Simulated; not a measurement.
# SnO2 (P4_2/mnm): V_Sn, q = −4, part 2 of 2

Aim: the structure, spin and electronic states of V_Sn in SnO2 (P4_2/mnm) with charge −4. The model is a cell of 72 host atoms with 1 Sn taken out.

Plane-wave PAW DFT, r2SCAN; relaxation and single points of a defect supercell at fixed charge in a uniform background.

So far: Starting point; Relaxing the atoms, r2SCAN.

## 3. Single point on the relaxed structure

Level of this step: plane-wave PAW DFT, r2SCAN; single point of a charged defect supercell on the structure relaxed with r2SCAN; PAW set soft_1.

Defect states can disperse in a cell of this size, so the energy is taken again at a 2×2×2 shifted mesh, on the relaxed structure. This run also reports how far each state near the gap is spread.

The sampling is now a 2×2×2 shifted mesh.

File qm4.point/input.yaml:

```yaml
crystal:
  checkpoint: "../qm4.relax.run"
  host: checkpoint
total_charge: -4
basis:
  ecutwfc: 500
  xc_grid: 2
hamiltonian:
  xc: r2scan
  pseudopotentials: { kind: paw, paw: { folder: soft_1 } }
kpoints:
  mp_grid: { grid: [2, 2, 2], shift: [0.5, 0.5, 0.5] }
scf:
  occupations: { method: fermi_dirac, width: 0.01 }
  max_iter: 80
output:
  forces: true
  eigenvalues: true
  charged_corrections:
    epsilon: [4.6, 4.6, 4.91]
    static_epsilon: [13.48, 13.48, 10.42]
    defect_position: [0.5, 0.5, 0.666667]
  eigenstates: { localisation: true }
  populations: true
checkpoint:
  read: "../qm4.relax.run"
  write: "../qm4.point.run"
  compress: false
  write_wavefunctions: false
  write_every: 100000
```

Command:

```sh
dft run input.yaml --threads 8 --pin off --max-ram 15073MiB --backend cpu --events-out ev --progress --plain --runs-dir out
```

Numbers of over 12 decimals in the logs are rounded to 6 here.

Output:

```text
[...]
crystal.checkpoint: the structure is that of <dir>, a `relax` run, at its step 5: its result, under r2scan at a charge of -4 e; 71 atoms read, 0 with a starting moment; crystal.structure_sha256 for this input is
[...]
Crystal: 71 atoms, lattice volume = 869.415 Å³
Basis set: ecut = 500 eV, 22119 PW (Γ), exchange–correlation on 144×144×144 points (8 copies of the dense FFT grid, shifted against one another)
Bands: 378, of which v1, the nominal top of the filled ones, is band 307 counted from 1 (306 counted from 0)
Symmetry: 1 space group operations
[...]
k-points: 4 of 8 (time reversal used)
[...]
Stability of the state it starts from, as read at its close in the unpolarized treatment: not read negative (Ritz values of 1 − χ₀K, real part plus size of imaginary part, from 1.0 to 1.2, by its mixing steps under no symmetry)
[...]
SCF iter   5: F=-166143.408526 eV  HF=-166143.408526 eV  |F-HF|=1.27e-8  |Δ(HF+E_count)|=   5.51e-8  Δρ=2.40e-6  dr2=3.54e-8  dr2_τ=4.59e-9  ethr=1.63e-11  ⟨swp⟩=9.2  Hψ=6240  notcnv=0
SCF 1 converged in 5 iterations: F = -166143.408526 eV  dr2 = 3.54e-8
[...]
SCF converged after 5 iterations
Free energy (F): -166143.408526 eV
[...]
Internal energy: -166143.408526 eV  (E = F + TS)
E sigma→0 (E₀):  -166143.408526 eV
Fermi energy:    10.162337 eV
[...]
--- Forces (eV/Å), atoms counted from 1 ---
  atom   1  Sn     0.00025553     0.00136132     0.00119969
  atom   2  Sn    -0.00060938     0.00018125    -0.00056808
  [... 4 atoms left out ...]
  atom   7  Sn     0.00618967     0.00564708     0.00787649
  [... 5 atoms left out ...]
  atom  13  Sn     0.00258174     0.00201685    -0.00581155
  [... 4 atoms left out ...]
  atom  18  O     -0.00644610    -0.00638615    -0.00633894
  [... 9 atoms left out ...]
  atom  28  O     -0.00522919     0.00258750    -0.00124960
  [... 5 atoms left out ...]
  atom  34  O      0.00074394     0.00576586     0.00211547
  [... 10 atoms left out ...]
  atom  45  O      0.00078443    -0.00683691    -0.00112571
  [... 5 atoms left out ...]
  atom  51  O      0.00500861    -0.00227907     0.00137813
  [... 4 atoms left out ...]
  atom  56  Sn     0.00306297     0.00259119    -0.00102272
  [... 5 atoms left out ...]
  atom  62  Sn    -0.00296233    -0.00438740     0.00051836
  [... 7 atoms left out ...]
  atom  70  O      0.00831878     0.00518742     0.00716580
  [... 1 atom left out ...]
  max |Σ_I F_I| component: 3.69e-4 eV/Å
[...]
F Makov-Payne    = n/a  (the rows are of the electrons' constant alone; dft place-levels tells what screens the charge)
[...]
--- Band table (eV) ---
[...]
[... further k-points left out ...]
--- Löwdin populations: 71 sites ---
  site symbol       q [e]
     0     Sn     12.1811
     1     Sn     12.1881
  [... 4 atoms left out ...]
     6     Sn     12.1876
  [... 5 atoms left out ...]
    12     Sn     12.1874
  [... 4 atoms left out ...]
    17      O      6.8573
  [... 9 atoms left out ...]
    27      O      6.9017
  [... 5 atoms left out ...]
    33      O      6.9017
  [... 10 atoms left out ...]
    44      O      6.9018
  [... 5 atoms left out ...]
    50      O      6.9017
  [... 4 atoms left out ...]
    55     Sn     12.1791
  [... 5 atoms left out ...]
    61     Sn     12.1791
  [... 7 atoms left out ...]
    69      O      6.8574
  [... 1 atom left out ...]
  spilling = 0.005364 (of n_electrons = 614.000000)
```

Elapsed: 73 s, on 8 threads of Arm Neoverse V2, shared host; peak memory 7.2 GiB; 9.4 min of CPU time.

In the SCF lines HF is the Harris–Foulkes energy and dr2 the Hartree energy of the density residual, in eV; the loop may stop once dr2 is under the threshold and the program's other checks hold. Hψ counts applications of the Hamiltonian.

Under r2SCAN at a 2×2×2 shifted mesh the largest force component on this structure is 0.01 eV/Å.

States next to the filling edge at the first k-point, on the run's own zero (eigenstates.tsv). The participation number counts the atoms that a state is spread over, of 71; bands count from 0.

```tsv
spin	band	energy (eV)	occupation	participation	largest share on	share
both	301	8.687	2.00	10.0	O18	0.14
both	302	8.744	2.00	10.9	O34	0.13
both	303	8.754	2.00	6.2	O51	0.20
both	304	8.761	2.00	9.7	O28	0.14
both	305	8.900	2.00	8.7	O45	0.14
both	306	8.917	2.00	7.9	O45	0.17
both	307	11.404	0.00	67.5	Sn2	0.02
both	308	12.798	0.00	46.0	Sn50	0.04
both	309	13.015	0.00	48.9	Sn14	0.04
both	310	13.099	0.00	59.1	Sn2	0.03
both	311	13.594	0.00	56.6	Sn19	0.03
```

Under r2SCAN at the first k-point of a 2×2×2 shifted mesh, the highest filled state is spread over 8 of 71 atoms, and the lowest empty one, 2.49 eV above it, is spread over 68 of 71 atoms.

Valence electrons by atom (Löwdin), nearest atoms first, with the excess over far atoms of the same element, which can also hold differences between inequivalent host sites (the log counts sites from 0):

```tsv
atom	distance from the centre (Å)	electrons	excess
O18	2.11	6.857	-0.029
O70	2.12	6.857	-0.029
O28	2.24	6.902	0.015
O45	2.24	6.902	0.015
O34	2.24	6.902	0.015
O51	2.25	6.902	0.015
Sn62	3.12	12.179	-0.003
Sn56	3.12	12.179	-0.003
```

## 4. Summary of results

| Quantity | Value |
| --- | --- |
| charge | −4 |
| total moment | none, the run has no spin polarisation |
| energy gained in the first finished relaxation of this state as set up | 4.65 eV, from the randomly displaced start |
| largest displacement from the ideal sites | 0.18 Å |
| atoms nearest to the centre | O 2.11, O 2.12, O 2.24, O 2.24, O 2.24, O 2.25 Å |
| highest filled state at the first k-point | spread over 8 of 71 atoms |
| lowest empty state at the first k-point | 2.49 eV above it, spread over 68 of 71 atoms |

In words: At charge −4 the cell relaxes by 4.65 eV from its start (a figure that depends in part on that start) in its first finished relaxation; after the last one (r2SCAN) atoms stand up to 0.18 Å from the ideal sites; at the first k-point the highest filled state is spread over 8 of 71 atoms and the lowest empty one lies 2.49 eV above it. The energy fell by 4.645 eV from the randomly displaced start; against the sites as typed, O45 ends farthest off, by 0.18 Å, once the mean shift is taken out. What this leaves open: r2SCAN makes the gap too small and tends to spread out bound carriers; spin–orbit coupling, which can matter with heavy atoms, is left out.

[Logs are printed without paths, hosts, clocks, repeated set-up lines and the standing remarks that a program may print on its own settings, such as how far it seeks lower states.]

[Hosts, paths, dates, database ids (printed as entryN), source tags and the programs' standing remarks are cut or masked in the printed files.]

[A defect's name tells the site on which it was built; relaxed atoms can leave that site.]

[For some hosts the program warned that the k-mesh of the response run may be too coarse for force constants and the static dielectric constant; such warnings are not shown here.]
